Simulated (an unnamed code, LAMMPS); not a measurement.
# Convergence of a linear-scaling basis for Zn2+ PF6- in dimethyl sulfoxide and tetrahydrofuran and trimethyl phosphate at 330 K (145 atoms)

Wanted: errors and times of a linear-scaling basis for Zn2+ PF6- in dimethyl sulfoxide and tetrahydrofuran and trimethyl phosphate at 330 K (145 atoms). A setting counts as converged where the r.m.s. difference of forces stays under 1 % of the r.m.s. force.

Program: the unnamed code. Level of theory: Kohn-Sham DFT, PBE+D4, PAW (set soft_2), plane waves. Results are calculated unless marked as measured.

### Step 1. Starting point

The cell holds 145 atoms: 29 C, 19 O, 5 P, 75 H, 4 S, 12 F and 1 Zn. Its edges and angles: a = 11.873 Å, b = 11.873 Å, c = 11.873 Å, α = 90.0°, β = 90.0°, γ = 90.0°. 4 dimethyl sulfoxide, 3 tetrahydrofuran, 3 trimethyl phosphate, 1 Zn2+, 2 PF6- placed at random, at 1.29 g/cm³; overlaps pushed apart, then 10 ps at 550 K with stiff harmonic cages for PF6 and BF4 with UFF radii; divalent ions of Li, Roberts, Chakravorty and Merz (J. Chem. Theory Comput. 9, 2733 (2013)); MMFF94 bonds, angles, torsions, charges and radii (Halgren, J. Comput. Chem. 17, 490 (1996)) in harmonic and 12-6 forms; charges of ions scaled by 0.8. Snapshot after 30 ps at 330 K and fixed volume.

What the set-up can't give: The network of contacts between molecules at the start is that of the classical potential that made the cell, and needn't be the one that DFT or experiment would give. The density was typed from a rule of thumb and may lie off the real one at this temperature. Sampling is at Γ alone, for a cell whose shortest periodic width is 12 Å.

### Step 2. How the cell was made

A classical potential makes the cell.

This step: classical MD, stiff harmonic cages for PF6 and BF4 with UFF radii; divalent ions of Li, Roberts, Chakravorty and Merz (J. Chem. Theory Comput. 9, 2733 (2013)); MMFF94 bonds, angles, torsions, charges and radii (Halgren, J. Comput. Chem. 17, 490 (1996)) in harmonic and 12-6 forms; charges of ions scaled by 0.8 (LAMMPS 22 Jul 2025 - Update 4).

Contents of in.lmp:

```
# Zn2+ PF6- in dimethyl sulfoxide and tetrahydrofuran and trimethyl phosphate
units real
atom_style full
boundary p p p
bond_style harmonic
angle_style harmonic
dihedral_style opls
improper_style harmonic
special_bonds lj 0 0 0.5 coul 0 0 0.75
read_data data.lmp
neigh_modify delay 0 every 1 check yes one 4000
comm_modify cutoff 12.0
timestep 0.5
thermo_style custom step time temp pe press density
thermo_modify norm yes
# push overlapping molecules apart
pair_style soft 2.6
pair_coeff * * 0.0
variable a equal ramp(1,60)
fix ad all adapt 1 pair soft a * * v_a
velocity all create 550 15542 mom yes dist gaussian
fix lim all nve/limit 0.03
fix lan all langevin 550 550 50 15543 zero yes
thermo 1000
run 3000 post no
unfix ad
pair_style lj/cut/coul/long 9.0
pair_modify mix arithmetic tail yes
pair_coeff 1 1 0.0678 3.3680   # C
pair_coeff 2 2 0.0763 3.0430   # O
pair_coeff 3 3 0.2596 3.1940   # P
pair_coeff 4 4 0.0763 3.0960   # O
pair_coeff 5 5 0.0216 2.5400   # H
pair_coeff 6 6 0.2681 3.6400   # S
# [... 22 lines left out ...]
compute msd all msd com yes
thermo 7500
fix md all nvt temp 330 330 100
run 30000 post no
print "== T330: mean square displacement over the hold $(c_msd[4]:%.2f) A^2"
unfix md
uncompute msd
write_dump all custom T330.dump id type xs ys zs modify sort id
```

The run is started by

```
lmp -in in.lmp -log none -nocite
```

Numbers of over 12 decimals in the logs are rounded to 6 here.

Log:

```text
LAMMPS (22 Jul 2025 - Update 4)
Reading data file ...
  orthogonal box = (0 0 0) to (11.87331 11.87331 11.87331)
  145 atoms
  orthogonal box = (0 0 0) to (11.87331 11.87331 11.87331)
  159 bonds
  216 angles
  201 dihedrals
WARNING: Bond/angle/dihedral extent > half of periodic box length
   Step          Time           Temp          PotEng         Press         Density
         0   0              550            0.37366405     10502.767      1.2940003
      1000   500            512.84006      1.6882173      8500.9574      1.2940003
      2000   1000           435.92498      1.5788235      16609.307      1.2940003
      3000   1500           553.94274      1.6543491      10990.317      1.2940003
WARNING: Bond/angle/dihedral extent > half of periodic box length
PPPM initialization ...
  G vector (1/distance) = 0.30787047
  grid = 8 8 8
  estimated relative force accuracy = 1.8228865e-05
WARNING: Bond/angle/dihedral extent > half of periodic box length
   Step          Time           Temp          PotEng         Press         Density
      3000   1500           553.94274     -2.2271703     -8888.3438      1.2940003
[... 17 lines left out ...]
WARNING: Bond/angle/dihedral extent > half of periodic box length
   Step          Time           Temp          PotEng         Press         Density
      2000   1000           502.53054     -3.6473958      2988.7236      1.2940003
[... 5 lines left out ...]
WARNING: Bond/angle/dihedral extent > half of periodic box length
WARNING: Bond/angle/dihedral extent > half of periodic box length
   Step          Time           Temp          PotEng         Press         Density
[... 4 lines left out ...]
WARNING: Bond/angle/dihedral extent > half of periodic box length
WARNING: Bond/angle/dihedral extent > half of periodic box length
   Step          Time           Temp          PotEng         Press         Density
[... 2 lines left out ...]
     30000   29000          334.44944     -4.2802514      4769.0782      1.2940003
     37500   36500          331.80584     -4.243031       5372.5359      1.2940003
     45000   44000          341.99967     -4.3318235      2843.525       1.2940003
     47000   46000          328.12586     -4.3734784      1760.1834      1.2940003
WARNING: Bond/angle/dihedral extent > half of periodic box length
== T330: mean square displacement over the hold 8.17 A^2
```

The input also reads data.lmp (atoms, bonds and types; not printed here).

### Step 3. Plane-wave single point

The first run uses the default basis; a harder plane-wave run follows as the reference for the support functions.

Contents of input.yaml:

```yaml
crystal:
  lattice:
    - [11.87331, 0.0, 0.0]
    - [0.0, 11.87331, 0.0]
    - [0.0, 0.0, 11.87331]
  atoms:
    - { symbol: C, position: [0.07359, 0.93182, 0.12486] }
    - { symbol: O, position: [0.01421, 0.97831, 0.03033] }
    - { symbol: P, position: [0.88878, 0.02082, 0.05831] }
    - { symbol: O, position: [0.80883, 0.93184, 0.11096] }
    - { symbol: O, position: [0.91083, 0.13293, 0.13863] }
    - { symbol: C, position: [0.82349, 0.16823, 0.21183] }
    - { symbol: O, position: [0.83202, 0.07384, 0.94592] }
    - { symbol: C, position: [0.89912, 0.1503, 0.88763] }
    - { symbol: H, position: [0.07023, 0.83843, 0.11993] }
    - { symbol: H, position: [0.04196, 0.96541, 0.20653] }
    - { symbol: H, position: [0.15964, 0.96245, 0.13138] }
    - { symbol: H, position: [0.84378, 0.2503, 0.24106] }
    - { symbol: H, position: [0.74556, 0.1679, 0.16317] }
    - { symbol: H, position: [0.8091, 0.11757, 0.28784] }
    - { symbol: H, position: [0.89353, 0.23627, 0.90656] }
    - { symbol: H, position: [0.99015, 0.11778, 0.87977] }
    - { symbol: H, position: [0.86707, 0.14744, 0.80455] }
    - { symbol: C, position: [0.61173, 0.94692, 0.67184] }
    - { symbol: O, position: [0.60141, 0.90724, 0.78318] }
    - { symbol: P, position: [0.6724, 0.80364, 0.83579] }
    - { symbol: O, position: [0.70385, 0.8199, 0.96015] }
    - { symbol: O, position: [0.59578, 0.69372, 0.80808] }
    - { symbol: C, position: [0.55941, 0.66059, 0.70564] }
    - { symbol: O, position: [0.77514, 0.79296, 0.74272] }
    - { symbol: C, position: [0.87658, 0.85322, 0.77569] }
    - { symbol: H, position: [0.54171, 0.90861, 0.6287] }
    - { symbol: H, position: [0.68521, 0.91295, 0.62849] }
    - { symbol: H, position: [0.5978, 0.03707, 0.66714] }
    - { symbol: H, position: [0.61636, 0.6811, 0.63827] }
    - { symbol: H, position: [0.55661, 0.57063, 0.70746] }
    - { symbol: H, position: [0.47963, 0.6965, 0.68767] }
    - { symbol: H, position: [0.91069, 0.81345, 0.84898] }
    [... 107 atom lines left out ...]
    - { symbol: F, position: [0.44018, 0.02025, 0.36388] }
    - { symbol: F, position: [0.51595, 0.09288, 0.18681] }
    - { symbol: F, position: [0.63756, 0.04445, 0.32963] }
    - { symbol: F, position: [0.60276, 0.92682, 0.16656] }
    - { symbol: F, position: [0.54247, 0.87089, 0.33841] }
    - { symbol: Zn, position: [0.71695, 0.81057, 0.11908] }
kpoints:
  mp_grid: { grid: [1, 1, 1] }
hamiltonian:
  xc: pbe
  dispersion: d4
scf:
  occupations: { method: gaussian, width: 0.025 }
output:
  forces: true
  stress: true
  populations: true
  dos:
    method: { smearing: { sigma: 0.1 } }
    de: 0.1
    projected: { site_lists: { C: [C], F: [F], H: [H], O: [O], P: [P] } }
  eigenvalues: true
  write_density: true
  write_potential: true
  volumetric_format: npy
```

The run is started by

```
dft run input.yaml --threads 8 --pin off --max-ram 15872MiB --backend cpu --events-out ev --progress --plain --runs-dir out
```

Log:

```text
Engine: dft, x86_64-unknown-linux-gnu
Pseudopotentials: kind: paw
Pseudopotential: C, paw, valence charge 4, recommended cutoff 420 eV (normal), C.paw
Pseudopotential: O, paw, valence charge 6, recommended cutoff 420 eV (normal), O.paw
Pseudopotential: P, paw, valence charge 5, recommended cutoff 420 eV (normal), P.paw
Pseudopotential: H, paw, valence charge 1, recommended cutoff 420 eV (normal), H.paw
Pseudopotential: S, paw, valence charge 6, recommended cutoff 420 eV (normal), S.paw
Pseudopotential: F, paw, valence charge 7, recommended cutoff 420 eV (normal), F.paw
Pseudopotential: Zn, paw, valence charge 12, recommended cutoff 420 eV (normal), Zn.paw
[... 5 lines on functional and potentials left out ...]
Crystal: 145 atoms, lattice volume = 1673.846 Å³
Basis set: ecut = 420 eV, 32675 PW (Γ), exchange–correlation on 160×160×160 points (8 copies of the dense FFT grid, shifted against one another)
Bands: 370, of which v1, the nominal top of the filled ones, is band 225 counted from 1 (224 counted from 0)
Symmetry: 1 space group operations
Space group: P1 (ITA 1), of the structure as read, at distance tolerance 1.2e-4 Å
k-points: 1
[... 15 lines on functional and potentials left out ...]
Initial density: superposition of atomic densities (neutral atoms: chi_scale 0, normalization atom), corrected by the library's trained network
Initial wavefunctions: pseudopotential atomic-orbital guess
Functional: x = pbe(κ = 0.804, μ = 0.219515), c = pbe(β = 0.066725)
SCF iter   1: F=—  HF=-39667.994986 eV  |F-HF|=—  |Δ(HF+E_count)|=         —  Δρ=6.05e-3  dr2=9.92e-1  ethr=1.77e-3  ⟨swp⟩=6.0  Hψ=1852  notcnv=0  defer=125
preconditioner: auto → Resta (q_TF=auto, 2.192 Å⁻¹)  ε∞=2.5  [insulator: Δε(μ)=4.192 eV  Ē_g=15.281 eV  σ=0.025 eV  W_gap=1.00  n_scr=304 (ndim 8)  ℏωp=18.6 eV  f_vac=0.285  D(μ)=0.00/eV (n_scr^D=0)  ε∞_Penn≈2.5]
SCF iter   2: F=—  HF=-39667.759283 eV  |F-HF|=—  |Δ(HF+E_count)|=   2.36e-1  Δρ=3.53e-3  dr2=2.21e-1  ethr=2.21e-4  ⟨swp⟩=3.0  Hψ=640  notcnv=0  defer=138
SCF iter   3: F=—  HF=-39667.721282 eV  |F-HF|=—  |Δ(HF+E_count)|=   3.80e-2  Δρ=1.60e-3  dr2=7.84e-2  ethr=4.91e-5  ⟨swp⟩=3.0  Hψ=454  notcnv=0  defer=138
SCF iter   4: F=—  HF=-39667.703747 eV  |F-HF|=—  |Δ(HF+E_count)|=   1.75e-2  Δρ=6.58e-4  dr2=9.98e-3  ethr=1.74e-5  ⟨swp⟩=3.0  Hψ=634  notcnv=0  defer=138
SCF iter   5: F=—  HF=-39667.702024 eV  |F-HF|=—  |Δ(HF+E_count)|=   1.72e-3  Δρ=3.30e-4  dr2=1.91e-3  ethr=2.22e-6  ⟨swp⟩=3.0  Hψ=459  notcnv=0  defer=138
SCF iter   6: F=—  HF=-39667.701762 eV  |F-HF|=—  |Δ(HF+E_count)|=   2.62e-4  Δρ=1.32e-4  dr2=2.77e-4  ethr=4.24e-7  ⟨swp⟩=3.0  Hψ=466  notcnv=0  defer=138
SCF iter   7: F=—  HF=-39667.701735 eV  |F-HF|=—  |Δ(HF+E_count)|=   2.65e-5  Δρ=5.22e-5  dr2=4.27e-5  ethr=6.16e-8  ⟨swp⟩=3.0  Hψ=439  notcnv=0  defer=138
SCF iter   8: F=—  HF=-39667.701803 eV  |F-HF|=—  |Δ(HF+E_count)|=   6.77e-5  Δρ=2.30e-5  dr2=8.32e-6  ethr=9.48e-9  ⟨swp⟩=3.0  Hψ=576  notcnv=0  defer=138
SCF iter   9: F=—  HF=-39667.701803 eV  |F-HF|=—  |Δ(HF+E_count)|=   9.79e-8  Δρ=7.56e-6  dr2=9.96e-7  ethr=1.85e-9  ⟨swp⟩=3.0  Hψ=445  notcnv=0  defer=138
SCF iter  10: F=—  HF=-39667.701803 eV  |F-HF|=—  |Δ(HF+E_count)|=   1.71e-7  Δρ=3.36e-6  dr2=1.93e-7  ethr=2.21e-10  ⟨swp⟩=2.0  Hψ=443  notcnv=0  defer=138
SCF iter  11: F=-39667.701803 eV  HF=-39667.701803 eV  |F-HF|=1.57e-8  |Δ(HF+E_count)|=   6.16e-9  Δρ=1.43e-6  dr2=3.56e-8  ethr=2.22e-11  ⟨swp⟩=27.0  Hψ=3935  notcnv=0
SCF 1 converged in 11 iterations: F = -39667.701803 eV  dr2 = 3.56e-8
  greatest PAW one-centre occupation: 0.991 electrons in one spin orbital (limit 2), on the Zn atom at site 144 (counted from 0), in its partial waves of l = 2
WARN: The input density's exchange-correlation potential varies sharply where the density is thin. Do not read a vacuum level from v_tot or v_xc, or from such a field of the output density. On a cell that repeats whose density bears no net charge and no dipole along the vacuum's axis use v_es (v_loc + v_h of the components); [...]
SCF converged after 11 iterations
Free energy (F): -39667.701803 eV
Harris-Foulkes:  -39667.701803 eV  (|F-HF|=1.57e-8)
Internal energy: -39667.701803 eV  (E = F + TS)
E sigma→0 (E₀):  -39667.701803 eV
Fermi energy:    1.970584 eV
--- Per-component energies (eV) ---
  E_band       = -3685.655697
  E_kinetic    = 10514.675433
  E_local      = -49372.646509  (includes V_loc(G=0)·N_el)
  E_nonlocal   = 3598.144561
  E_hartree    = 20054.638142
  E_xc         = -5275.269677
  E_vxc        = -6335.617927  (∫ρ·V_xc dr)
  E_paw        = -15425.096060  (= ΣΔE_a)
  E_vpaw       = -2199.453926  (= ΣTr[D̂ρ^β])
  E_aug_tail   = -0.031936  (compensation charges beyond the density's cutoff)
  E_ewald      = -3754.466181
  E_disp       = -7.649577  (pairwise vdW)
  E_smearing   = -0.000000  (= −TS)
  E_closure    = -0.000000  (closes the sum)
  Σ components = -39667.701803   (vs F -39667.701803, Δ=0.00e0)
--- Forces (eV/Å), atoms counted from 1 ---
  atom   1  C      0.16680829    -0.50683893     1.46396128
  atom   2  O     -1.22211607     0.86577570    -0.50026720
  atom   3  P     -1.69692236    -0.33027244     1.76700914
  atom   4  O      4.15658213     4.75799705    -1.50633418
  atom   5  O      0.99002509    -2.17514595    -0.97654661
  atom   6  C     -1.33530322    -0.34157756     0.00462362
  atom   7  O      0.12926486    -1.55492488     2.14939103
  atom   8  C      2.62045130    -1.30490165    -1.95362269
  atom   9  H     -0.03026415     0.63508348     0.16827671
  atom  10  H     -0.41437744    -0.56118394    -0.43903631
  atom  11  H      0.47782327     0.02495926    -0.86459719
  atom  12  H      0.30733074     1.16372884     0.10365808
  atom  13  H     -0.39999788     0.26115392     0.20425072
  atom  14  H      0.41572635    -0.44515353    -0.29046575
[...]
atom 144  F      0.73175537    -0.74527335     0.36617258
  atom 145  Zn    -0.09113923     0.59275713    -1.63976800
  max |Σ_I F_I| component: 8.08e-5 eV/Å
--- Stress (GPa, compression-positive) ---
        2.591844      -0.147984       0.334461
       -0.147985       1.286558       0.137967
        0.334461       0.137967       3.780544
  P = ⅓ Tr σ = 2.5530 GPa (25.530 kbar)
--- Band table (eV) ---
  k-point 0: bands = ["-26.3358", "-25.9531", "-24.5151", "-24.2451", [... 354 levels ...], "10.8126", "10.8509", "10.9180", "10.9678", "11.0001", "11.0850", "11.1217", "11.1415", "11.1546", "11.2435", "11.3007", "11.3277"]
--- Löwdin populations: 145 sites ---
  site symbol       q [e]
     0      C      4.2311
     1      O      6.5080
     2      P      2.9033
[...]
144     Zn     10.3922
  spilling = 0.014921 (of n_electrons = 450.000000)
```

The job ended after 13 s (8 threads of Intel Xeon Platinum 8488C (Sapphire Rapids), shared host; peak memory 2.3 GiB).

The program notes that the exchange-correlation potential is rough where the density is thin.

The run gave:

```yaml
free_energy: -39667.7018 eV
free_energy_per_atom: -273.5704 eV/atom
scf_cycles: 11
pressure: 2.553 GPa
r_m_s_force_component: 0.9853 eV/Å
longest_force: 6.495 eV/Å
fermi_energy: 1.971 eV
spacing_of_highest_filled_and_lowest_empty_level: 3.902 eV
spilling_of_the_projection: 0.01492
```

The r.m.s. force component of 0.99 eV/Å and the pressure of 2.6 GPa set the scale for the differences below.

### Step 4. Plane waves at 750 eV (750 eV)

A harder cutoff gives the support functions a reference with less basis error.

input.yaml, the sections that differ from step 3:

```yaml
output:
  forces: true
  eigenvalues: true
basis:
  ecutwfc: "750 eV"
# crystal, kpoints, hamiltonian, scf: as in step 3
```

Log:

```text
[...]
Crystal: 145 atoms, lattice volume = 1673.846 Å³
Basis set: ecut = 750 eV, 78205 PW (Γ), exchange–correlation on 216×216×216 points (8 copies of the dense FFT grid, shifted against one another)
Bands: 370, of which v1, the nominal top of the filled ones, is band 225 counted from 1 (224 counted from 0)
Symmetry: 1 space group operations
[...]
k-points: 1
[...]
SCF iter   1: F=—  HF=-39668.529982 eV  |F-HF|=—  |Δ(HF+E_count)|=         —  Δρ=6.15e-3  dr2=9.97e-1  ethr=1.77e-3  ⟨swp⟩=7.0  Hψ=1959  notcnv=0  defer=64
[...]
SCF iter   3: F=—  HF=-39668.251693 eV  |F-HF|=—  |Δ(HF+E_count)|=   3.93e-2  Δρ=1.62e-3  dr2=7.89e-2  ethr=5.02e-5  ⟨swp⟩=4.0  Hψ=459  notcnv=0  defer=28
automatic band count: iteration 3 solves 260 bands in place of 370: the levels show a gap, and the empty bands left out lie too high to hold charge; the band table lists the bands solved (type scf.n_extra_bands for more)
SCF iter   4: F=—  HF=-39668.233957 eV  |F-HF|=—  |Δ(HF+E_count)|=   1.77e-2  Δρ=6.69e-4  dr2=1.01e-2  ethr=1.75e-5  ⟨swp⟩=3.0  Hψ=510  notcnv=0  defer=28
SCF iter   5: F=—  HF=-39668.232243 eV  |F-HF|=—  |Δ(HF+E_count)|=   1.71e-3  Δρ=3.47e-4  dr2=2.09e-3  ethr=2.24e-6  ⟨swp⟩=3.0  Hψ=442  notcnv=0  defer=28
[...]
SCF iter  10: F=—  HF=-39668.234130 eV  |F-HF|=—  |Δ(HF+E_count)|=   1.33e-7  Δρ=3.34e-6  dr2=1.94e-7  ethr=2.28e-10  ⟨swp⟩=3.0  Hψ=477  notcnv=0  defer=28
SCF iter  11: F=-39668.234130 eV  HF=-39668.234130 eV  |F-HF|=2.07e-8  |Δ(HF+E_count)|=   7.47e-9  Δρ=1.53e-6  dr2=3.92e-8  ethr=2.22e-11  ⟨swp⟩=17.0  Hψ=1480  notcnv=0
SCF 1 converged in 11 iterations: F = -39668.234130 eV  dr2 = 3.92e-8
[...]
SCF converged after 11 iterations
Free energy (F): -39668.234130 eV
[...]
Internal energy: -39668.234130 eV  (E = F + TS)
E sigma→0 (E₀):  -39668.234130 eV
Fermi energy:    1.970231 eV
[...]
Σ components = -39668.234130   (vs F -39668.234130, Δ=0.00e0)
--- Forces (eV/Å), atoms counted from 1 ---
  atom   1  C      0.17174133    -0.50858281     1.47063302
  atom   2  O     -1.22287102     0.86538643    -0.50065610
  atom   3  P     -1.69720887    -0.33029131     1.76729902
  atom   4  O      4.15687651     4.75805248    -1.50635813
[...]
atom 145  Zn    -0.09205676     0.59057246    -1.63856441
  max |Σ_I F_I| component: 7.94e-5 eV/Å
--- Band table (eV) ---
[...]
```

Elapsed: 15 s, on 8 threads; peak memory 4.6 GiB; 1.8 min of CPU time.

Forces differ from the reference by 5.0 meV/Å r.m.s., 0.50 % of their size, within a tolerance of 1 %; the energy by -3.7 meV/atom.

(Part 1 of 4 ends here.)

[Logs are printed without paths, hosts, clocks, repeated set-up lines and the standing remarks that a program may print on its own settings, such as how far it seeks lower states.]

[Hosts, paths, dates, database ids (printed as entryN), source tags and the programs' standing remarks are cut or masked in the printed files.]

[The MMFF94 radii named for the starting cell were scaled by 0.96; in molecules described by MMFF94, hydrogen bound to N, O or S took a small fixed 12-6 site in their place.]
